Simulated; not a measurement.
# V_N-Sr_Al in AlN (P6_3mc), charge 0, part 2 of 2

Wanted: the geometry of V_N-Sr_Al at charge 0 in AlN (P6_3mc), and the states that it brings. We take a cell of 72 host atoms with 1 site emptied and Sr put on another atom's site.

Plane-wave PAW DFT, r2SCAN; relaxation and single points of a defect supercell.

So far: Starting point; Relaxing the atoms, r2SCAN.

### 2. Relaxing the atoms, r2SCAN (continued)

Level of this step: plane-wave PAW DFT, r2SCAN; relaxation of all atoms of a defect supercell; PAW set soft_1.

Step by step:

| step | energy less that of the first step (eV) | largest force component (eV/Å) |
| --- | --- | --- |
| 1 | 0.0000 | 11.4478 |
| 2 | -5.0574 | 4.0115 |
| 3 | -7.5013 | 0.6102 |
| 4 | -7.2111 | 1.0399 |
| 5 | -7.6585 | 0.2396 |
| 6 | -7.6391 | 0.2989 |
| 7 | -7.6647 | 0.0665 |
| 8 | -7.6631 | 0.1018 |
| 9 | -7.6653 | 0.0109 |

Relaxation steps 4, 6, 8 were tried and not accepted.

The atoms that moved most (Å, from the sites as typed, ahead of the random displacement, the mean shift of all atoms taken out):

| atom | dx | dy | dz | length |
| --- | --- | --- | --- | --- |
| Sr57 | -0.304 | -0.200 | -0.215 | 0.422 |
| Al33 | -0.047 | 0.055 | -0.334 | 0.342 |
| N63 | -0.015 | -0.024 | 0.279 | 0.280 |
| N58 | 0.219 | -0.114 | -0.109 | 0.270 |
| N66 | 0.008 | 0.238 | -0.100 | 0.258 |
| Al26 | -0.065 | -0.138 | 0.166 | 0.226 |
| N32 | -0.003 | -0.059 | 0.126 | 0.139 |
| Al34 | -0.113 | -0.003 | 0.051 | 0.124 |

The largest force component ends at 0.0109 eV/Å, within the tolerance of 0.02 eV/Å. The energy fell by 7.67 eV, counted from the randomly displaced start.

The atoms nearest to the centre after the run:

| atom | distance (Å) |
| --- | --- |
| Sr57 | 0.535 |
| Al34 | 2.511 |
| Al26 | 2.565 |
| N63 | 2.614 |
| N66 | 2.631 |
| N58 | 2.638 |
| Al33 | 2.697 |
| N59 | 2.967 |
| Al36 | 3.005 |

### 3. Single point

Defect states can disperse in a cell of this size, so the energy is taken again at a 2×2×2 shifted mesh, on the relaxed structure. This run also reports how far each state near the gap is spread, and the spin density at the nuclei.

The sampling is now a 2×2×2 shifted mesh.

Input file q0_M2.point/input.yaml:

```yaml
crystal:
  checkpoint: "../q0_M2.relax.run"
  host: checkpoint
basis:
  ecutwfc: 500
  xc_grid: 2
hamiltonian:
  xc: r2scan
  pseudopotentials: { kind: paw, paw: { folder: soft_1 } }
kpoints:
  mp_grid: { grid: [2, 2, 2], shift: [0.5, 0.5, 0.5] }
magnetization:
  spin_polarized: true
  initial_magnetization: 2
  spin_locking: { lock_magnetization: hard }
scf:
  occupations: { method: fermi_dirac, width: 0.01 }
  max_iter: 60
output:
  forces: true
  eigenvalues: true
  charged_corrections:
    epsilon: [4.49, 4.49, 4.72]
    static_epsilon: [8.15, 8.15, 9.65]
    defect_position: [0.666667, 0.5, 0.47]
  eigenstates: { localisation: true }
  populations: true
  efg: {}
  band_densities: [{ bands: [v1, v1] }, { bands: [c1, c1] }]
  write_density: true
  write_potential: true
  volumetric_format: npy
  elf: true
checkpoint:
  read: "../q0_M2.relax.run"
  write: "../q0_M2.point.run"
  compress: false
  write_wavefunctions: false
  write_every: 100000
```

Command:

```console
dft run input.yaml --threads 4 --pin off --max-ram 15073MiB --backend cpu --events-out ev --progress --plain --runs-dir out
```

Numbers of over 12 decimals in the logs are rounded to 6 here.

The log of the run:

```text
[...]
crystal.checkpoint: the structure is that of <dir>, a `relax` run, at its step 9: its result, under r2scan at a charge of 0 e; 71 atoms read, 0 with a starting moment; crystal.structure_sha256 for this input is
Sr: output.efg is read without spin–orbit coupling, which moves field gradients at and beside such atoms by some per cent and up to a factor of two; PAW files take it under magnetization.noncollinear and magnetization.spin_orbit
[...]
Crystal: 71 atoms, lattice volume = 748.907 Å³
Basis set: ecut = 500 eV, 18913 PW (Γ), exchange–correlation on 144×144×150 points (8 copies of the dense FFT grid, shifted against one another)
Bands: 217, of which v1, the nominal top of the filled ones, is band 145 counted from 1 (144 counted from 0)
Symmetry: 1 space group operations
[...]
k-points: 4 of 8 (time reversal used)
[...]
Stability of the state it starts from, as read at its close in the collinear treatment: not read, because the mixer in use, unlike msr1, does not test its closes by its own steps (another_mixer); its run was given moments
Starting moments: Σ|m| = 2 μB on 71 of 71 sites; this step starts from the density that it was given
[...]
SCF iter  11: F=-36045.521400 eV  HF=-36045.521400 eV  |F-HF|=1.62e-9  |Δ(HF+E_count)|=   4.01e-9  Δρ=4.79e-7 (↑4.79e-7 ↓4.56e-7)  dr2=3.88e-9  dr2_τ=3.94e-11  dr2_m=2.51e-10  M=2.000 μB ∫|m|=2.105 μB  ethr=8.14e-12  ⟨swp⟩=7.5  Hψ=8690  notcnv=0
SCF 1 converged in 11 iterations: F = -36045.521400 eV  dr2 = 3.88e-9
[...]
this state was not tested for a lower state beside it, because the mixer in use, unlike msr1, does not test its closes by its own steps (another_mixer; see scf.mixing.algorithm and scf.lower_state_search)
SCF converged after 11 iterations
Magnetization: 2.0000 μB (146.0000 up, 144.0000 down)
Absolute magnetization: 2.1124 μB (∫|ρ↑−ρ↓|, with the PAW one-centre terms)
[...]
Per-site moments (μB) at R_I (Å): [(-6.737852996158821e-5, 0.776244), (-2.429751344383386e-5, 0.775894), (0.039358, 0.751546), [... 68 left out ...]
Free energy (F): -36045.521400 eV
[...]
Internal energy: -36045.521400 eV  (E = F + TS)
E sigma→0 (E₀):  -36045.521400 eV
Fermi energy:    10.203054 (↑ 10.868614, ↓ 8.782554) eV
[...]
--- Forces (eV/Å), atoms counted from 1 ---
  atom   1  Al     0.02140111    -0.02561768    -0.02124965
  atom   2  Al    -0.02378334     0.00399893    -0.02521756
  [... 23 atoms left out ...]
  atom  26  Al     0.02508570     0.01022783     0.00808326
  atom  27  N      0.00280180    -0.02190621     0.01679041
  [... 5 atoms left out ...]
  atom  33  Al     0.02809265    -0.01197050    -0.04619095
  atom  34  Al    -0.05003655     0.05327411    -0.04978901
  [... 1 atom left out ...]
  atom  36  Al     0.05096498    -0.01634995    -0.00899054
  [... 20 atoms left out ...]
  atom  57  Sr     0.03559684    -0.04100355     0.04643430
  atom  58  N      0.08400885    -0.03851499     0.00970901
  atom  59  N     -0.05366877     0.00764565     0.00841229
  [... 3 atoms left out ...]
  atom  63  N     -0.05892289     0.03264341     0.06046628
  [... 2 atoms left out ...]
  atom  66  N      0.01390086    -0.00806896    -0.02224260
  [... 5 atoms left out ...]
  max |Σ_I F_I| component: 1.12e-2 eV/Å
--- PAW observables at the nuclei: V_zz in 10²¹ V/m², potentials from the cell's mean, atoms counted from 1 ---
  [... 50 lines on atoms farther from the defect left out ...]
  atom  26  Al V_zz =    +4.420827   η = 0.4920   by run symmetry: allowed
            electrostatic potential = -1230.811754 V   contact ρ = 10109.945853 e/Å³   contact ρ_s (e/Å³): all electrons +1.731282, valence +1.660949
  atom  27  N  V_zz =    +1.394182   η = 0.5604   by run symmetry: allowed
[...]
atom  33  Al V_zz =    +4.367243   η = 0.2565   by run symmetry: allowed
[...]
atom  34  Al V_zz =    +5.623566   η = 0.3666   by run symmetry: allowed
[...]
atom  36  Al V_zz =    -1.581125   η = 0.2303   by run symmetry: allowed
[...]
atom  57  Sr V_zz =    -8.002646   η = 0.4530   by run symmetry: allowed
[...]
atom  58  N  V_zz =    -2.321403   η = 0.2522   by run symmetry: allowed
[...]
atom  59  N  V_zz =    +0.287709   η = 0.6026   by run symmetry: allowed
[...]
atom  63  N  V_zz =    -1.845498   η = 0.1361   by run symmetry: allowed
[...]
atom  66  N  V_zz =    -2.308256   η = 0.2332   by run symmetry: allowed
[...]
--- Band table (eV; the first three rows and the last of 8) ---
[...]
[... further k-points left out ...]
--- Löwdin populations: 71 sites ---
  site symbol       q [e]    m [muB]
     0     Al      1.8516     0.0002
     1     Al      1.8459    -0.0016
  [... 23 atoms left out ...]
    25     Al      2.1576     0.3926
    26      N      6.0449     0.0131
  [... 5 atoms left out ...]
    32     Al      2.1996     0.4365
    33     Al      2.0994     0.3095
  [... 1 atom left out ...]
    35     Al      1.9388     0.0297
  [... 20 atoms left out ...]
    56     Sr      8.0805     0.0679
    57      N      6.1862     0.0159
    58      N      6.0621     0.0391
  [... 3 atoms left out ...]
    62      N      6.1617     0.0046
  [... 2 atoms left out ...]
    65      N      6.1850     0.0136
  [... 5 atoms left out ...]
  spilling = 0.009552 (of n_electrons = 290.000000)
--- Band densities, each state counted as filled ---
  window                                       electrons  max residual (eV)  cut levels
  bands: [v1, v1]                    1.000000 + 1.000000             3.9e-4           0
  bands: [c1, c1]                    1.000000 + 1.000000             2.5e-4           0
```

The job ended after 4.5 min (4 threads of Arm Neoverse V2, shared host; peak memory 4.6 GiB).

Under r2SCAN at a 2×2×2 shifted mesh the largest force component on this structure is 0.08 eV/Å.

From eigenstates.tsv, first k-point; energies on the run's zero. The participation number counts the atoms that a state is spread over, of 71; bands count from 0.

| spin | band | energy (eV) | occupation | participation | largest share on | share |
| --- | --- | --- | --- | --- | --- | --- |
| down | 138 | 6.600 | 1.00 | 41.6 | N47 | 0.04 |
| down | 139 | 6.689 | 1.00 | 35.3 | N55 | 0.05 |
| down | 140 | 6.734 | 1.00 | 32.5 | N66 | 0.07 |
| down | 141 | 7.130 | 1.00 | 7.2 | N66 | 0.28 |
| down | 142 | 7.343 | 1.00 | 4.3 | N63 | 0.46 |
| down | 143 | 7.519 | 1.00 | 5.6 | N58 | 0.30 |
| down | 144 | 10.110 | 0.00 | 8.5 | Al34 | 0.23 |
| down | 145 | 12.018 | 0.00 | 13.7 | Al33 | 0.17 |
| down | 146 | 12.200 | 0.00 | 11.3 | Sr57 | 0.17 |
| down | 147 | 12.908 | 0.00 | 31.0 | Sr57 | 0.13 |
| down | 148 | 12.977 | 0.00 | 55.4 | Al26 | 0.04 |
| up | 140 | 6.715 | 1.00 | 31.6 | N58 | 0.07 |
| up | 141 | 6.997 | 1.00 | 12.0 | N66 | 0.22 |
| up | 142 | 7.317 | 1.00 | 5.0 | N63 | 0.43 |
| up | 143 | 7.444 | 1.00 | 6.8 | N58 | 0.29 |
| up | 144 | 8.118 | 1.00 | 12.4 | Al34 | 0.16 |
| up | 145 | 10.365 | 1.00 | 9.5 | Al33 | 0.22 |
| up | 146 | 11.436 | 0.00 | 9.3 | Al34 | 0.20 |
| up | 147 | 12.684 | 0.00 | 22.0 | Sr57 | 0.16 |
| up | 148 | 12.902 | 0.00 | 52.1 | Al34 | 0.05 |
| up | 149 | 13.046 | 0.00 | 55.6 | Sr57 | 0.06 |
| up | 150 | 13.187 | 0.00 | 57.5 | Sr57 | 0.05 |

Under r2SCAN at the first k-point of a 2×2×2 shifted mesh, the highest filled state is spin up, spread over 10 of 71 atoms, and the lowest empty one, 0.25 eV below it, is spin down, spread over 8 of 71 atoms.

Löwdin populations of the atoms near the centre, and their excess over far atoms of the same element, which can also hold differences between inequivalent host sites (the log counts sites from 0):

| atom | distance from the centre (Å) | electrons | excess |
| --- | --- | --- | --- |
| Sr57 | 0.54 | 8.080 | - |
| Al34 | 2.51 | 2.099 | 0.238 |
| Al26 | 2.57 | 2.158 | 0.297 |
| N63 | 2.61 | 6.162 | 0.088 |
| N66 | 2.63 | 6.185 | 0.112 |
| N58 | 2.64 | 6.186 | 0.113 |
| Al33 | 2.70 | 2.200 | 0.338 |
| N59 | 2.97 | 6.062 | -0.011 |

The largest moments in the atoms' spheres: Sr57 0.09, N32 0.06, N35 0.06, N39 0.04, Al33 0.04, N3 0.04 μB.

Contact couplings A = (2/3) μ0 ge μB gN μN ρs / (2S h), for each element's most abundant magnetic isotope:

| atom | isotope | distance from the centre (Å) | contact spin density (e/Å³) | A (MHz) |
| --- | --- | --- | --- | --- |
| Al26 | 27Al | 2.57 | 1.73 | 149.5 |
| Al33 | 27Al | 2.70 | 1.68 | 144.8 |
| Al34 | 27Al | 2.51 | 0.808 | 69.8 |
| Sr57 | 87Sr | 0.54 | 3.07 | -44.2 |
| N32 | 14N | 3.35 | 0.577 | 13.8 |
| N35 | 14N | 3.78 | 0.541 | 12.9 |
| Al41 | 27Al | 4.99 | 0.130 | 11.2 |
| Al37 | 27Al | 5.33 | 0.117 | 10.1 |
| N39 | 14N | 3.25 | 0.390 | 9.3 |
| N59 | 14N | 2.97 | 0.363 | 8.7 |

Spin density in the ab plane at fractional z = 0.470, through the centre, with atoms of Al and N and Sr within 0.45 Å of it.

Ten even steps from '_' (0.00 e/Å³) to '@' (0.14 e/Å³), each cell a mean:
```
____________________________________________________
____________________________________________________
____________________________________________________
____________________________________________________
____________________________________________________
____________________________....____________________
__________________________....______________________
____________________________________________________
__________________________________________....______
__________________________..::..____....--==::______
________________________::====::____::..----..______
______________________::++##++::__..--______________
________......::____::++%%%%++::__..::______________
________....--..____--##%%%%**--____________________
____________..____..==##@@%%**--..__________________
__________________::==%%@@@@**--..__________________
__________________::==##%%##==..____________________
__________________..::--==--..______________________
____________________________________________________
____________::::______________..____________________
__________..==--..__________..______________________
____________________________________________________
________....________________________________________
________..__________________________________________
```
Columns run along a (9.3 Å), rows up along b (9.3 Å). Atoms in or near the plane, at fractional coordinates: Al at (0.11, 0.22), N at (0.22, 0.11), Al at (0.11, 0.55), N at (0.22, 0.44), Al at (0.11, 0.89), N at (0.22, 0.78), N at (0.56, 0.12), Al at (0.43, 0.56), Al at (0.45, 0.89), N at (0.56, 0.78), Al at (0.78, 0.22), N at (0.89, 0.11), Sr at (0.73, 0.53), N at (0.90, 0.43) and more.

Electrostatic potential energy in the ab plane at fractional z = 0.470, through the centre, with atoms of Al and N and Sr within 0.45 Å of it. With pseudopotentials it is smooth inside the atoms' cores, unlike the true potential.

Values in eV, 13 rows by 16 columns, each cell a mean:
```
  8  -1  -3  -3   8   9   0  -2  -5   5  10   3  -2  -3   1  10
 -2   5   1   0   3   1  -1   4  -3   3   5  -4   6  -2  -3  -2
 -1  -2  -2 -25 -19   1  -3  -1 -16 -27  -1  -2  -1  -3 -23  -5
  9   9   0 -13   4   9   9   4 -15  -4   9   8   9   6   5  10
  9   2  -3  -1   8   9   3  -3  -2   7   8   1 -10  -2   8  11
  0   3   3  -1   8   2  -1   2  -4   5  -6 -32 -36 -15   8  10
 -3  -2  -2 -13 -14  -3  -4  -3   5   4 -23 -36 -25   2  -2  -4
  7   7  -3 -25  -5   7   6   9   9   5  -4  -6   5   0 -22  -2
 10   6   0   1   9  11   9   5   5   7   8   8   5  -1   2  10
  3  -1   1  -2   9   8  -2  -6  -3   8   9   1   1  -1   1  10
 -4   2  -2  -5  -6  -2  -3  -3  -4 -12   0  -5   2  -3  -7  -1
  2   2  -3 -30 -14   2   0   1 -25 -23   4   2   3 -13 -30  -2
 10   9   1  -3   8   9   9   5  -3   5  10  10   7  -4   0  10
```
Columns run along a (9.3 Å; values clipped at the 3rd and 97th percentile), rows up along b (9.3 Å). Atoms in or near the plane, at fractional coordinates: Al at (0.11, 0.22), N at (0.22, 0.11), Al at (0.11, 0.55), N at (0.22, 0.44), Al at (0.11, 0.89), N at (0.22, 0.78), N at (0.56, 0.12), Al at (0.43, 0.56), Al at (0.45, 0.89), N at (0.56, 0.78), Al at (0.78, 0.22), N at (0.89, 0.11), Sr at (0.73, 0.53), N at (0.90, 0.43) and more.

ELF of down spins in the ab plane at fractional z = 0.470, through the centre, with atoms of Al and N and Sr within 0.45 Å of it. It is the smooth field of the valence electrons, not physical close to the nuclei.

Values, 13 rows by 16 columns, each cell a mean:
```
0.34 0.16 0.31 0.31 0.26 0.24 0.17 0.28 0.29 0.25 0.23 0.17 0.26 0.30 0.31 0.41
0.69 0.06 0.25 0.70 0.77 0.76 0.20 0.11 0.58 0.75 0.77 0.42 0.05 0.46 0.78 0.81
0.55 0.27 0.80 0.65 0.74 0.75 0.24 0.66 0.75 0.66 0.83 0.37 0.46 0.83 0.69 0.82
0.17 0.52 0.82 0.78 0.70 0.29 0.33 0.78 0.77 0.75 0.49 0.15 0.41 0.62 0.67 0.53
0.11 0.36 0.61 0.52 0.23 0.12 0.25 0.61 0.74 0.50 0.15 0.36 0.51 0.44 0.12 0.08
0.49 0.05 0.08 0.47 0.64 0.59 0.11 0.04 0.19 0.18 0.66 0.63 0.58 0.69 0.24 0.57
0.71 0.13 0.65 0.77 0.78 0.81 0.31 0.09 0.08 0.40 0.80 0.53 0.63 0.43 0.72 0.83
0.43 0.38 0.80 0.67 0.76 0.65 0.29 0.07 0.04 0.34 0.71 0.55 0.34 0.75 0.71 0.78
0.09 0.44 0.81 0.72 0.38 0.17 0.17 0.10 0.09 0.12 0.10 0.11 0.55 0.81 0.72 0.37
0.32 0.10 0.14 0.29 0.45 0.61 0.41 0.08 0.45 0.61 0.52 0.27 0.10 0.17 0.33 0.40
0.66 0.07 0.50 0.80 0.79 0.81 0.20 0.37 0.82 0.76 0.85 0.46 0.13 0.64 0.79 0.83
0.42 0.39 0.82 0.60 0.75 0.61 0.27 0.76 0.68 0.66 0.73 0.27 0.61 0.78 0.58 0.80
0.09 0.43 0.81 0.82 0.57 0.17 0.34 0.78 0.83 0.66 0.24 0.19 0.69 0.85 0.75 0.37
```
Columns run along a (9.3 Å), rows up along b (9.3 Å). Atoms in or near the plane, at fractional coordinates: Al at (0.11, 0.22), N at (0.22, 0.11), Al at (0.11, 0.55), N at (0.22, 0.44), Al at (0.11, 0.89), N at (0.22, 0.78), N at (0.56, 0.12), Al at (0.43, 0.56), Al at (0.45, 0.89), N at (0.56, 0.78), Al at (0.78, 0.22), N at (0.89, 0.11), Sr at (0.73, 0.53), N at (0.90, 0.43) and more.

From the caveats of place-levels on the r2SCAN run of this state at a 2×2×2 shifted mesh, each cut to its opening words:

- charge 0 (2 μB): the far atoms show a dipole or second moment of the defect's charge, for which the correction takes or leaves out 0.084 eV: further moments aren't read, and [...]
- charge 0 (2 μB): its moments are held at its close (magnetization.spin_locking), by a field of 0.162 eV a Bohr magneton, and its energy and levels are of the state that this [...]
- charge 0 (2 μB): flagged: stability check not made

### 4. Results

```yaml
charge: 0
total_moment: 2.00 μB, locked in the input
energy_over_the_lowest_state_of_this_charge_uncorrected: 1.80 eV
energy_gained_in_the_first_finished_relaxation_of_this_state_as_set_up: 7.67 eV, from the randomly displaced start
largest_displacement_from_the_ideal_sites: 0.42 Å
atoms_nearest_to_the_centre: Sr 0.54, Al 2.51, Al 2.57, N 2.61, N 2.63, N 2.64, Al 2.70 Å
highest_filled_state_at_the_first_k_point: spin up, spread over 10 of 71 atoms
lowest_empty_state_at_the_first_k_point: 0.25 eV below it, spin down, spread over 8 of 71 atoms
largest_contact_hyperfine_coupling: 150 MHz (27Al, Al26)
```

What this shows: At charge 0 the cell relaxes by 7.67 eV from its start (a figure that depends in part on that start) in its first finished relaxation; after the last one (r2SCAN) atoms stand up to 0.42 Å from the ideal sites; at the first k-point the highest filled state is spread over 10 of 71 atoms and the lowest empty one lies 0.25 eV below it. place-levels (r2SCAN) holds charge 0 at 0 μB (lowest) and 2 μB (1.80 eV over the lowest), and puts (+1/0) at 1.84 eV and (0/−1) at 4.08 eV above the valence top, with a gap of 4.88 eV. Another run of this charge, with another spin or start, lies 1.80 eV lower under r2SCAN at a 2×2×2 shifted mesh, so this is not the ground state. The energy fell by 7.665 eV from the randomly displaced start; against the sites as typed, Sr57 ends farthest off, by 0.42 Å, once the mean shift is taken out. Keep in mind: r2SCAN makes the gap too small and tends to spread out bound carriers.

[Logs are printed without paths, hosts, clocks, repeated set-up lines and the standing remarks that a program may print on its own settings, such as how far it seeks lower states.]

[Hosts, paths, dates, database ids (printed as entryN), source tags and the programs' standing remarks are cut or masked in the printed files.]

[A defect's name tells the site on which it was built; relaxed atoms can leave that site.]

[For some hosts the program warned that the k-mesh of the response run may be too coarse for force constants and the static dielectric constant; such warnings are not shown here.]
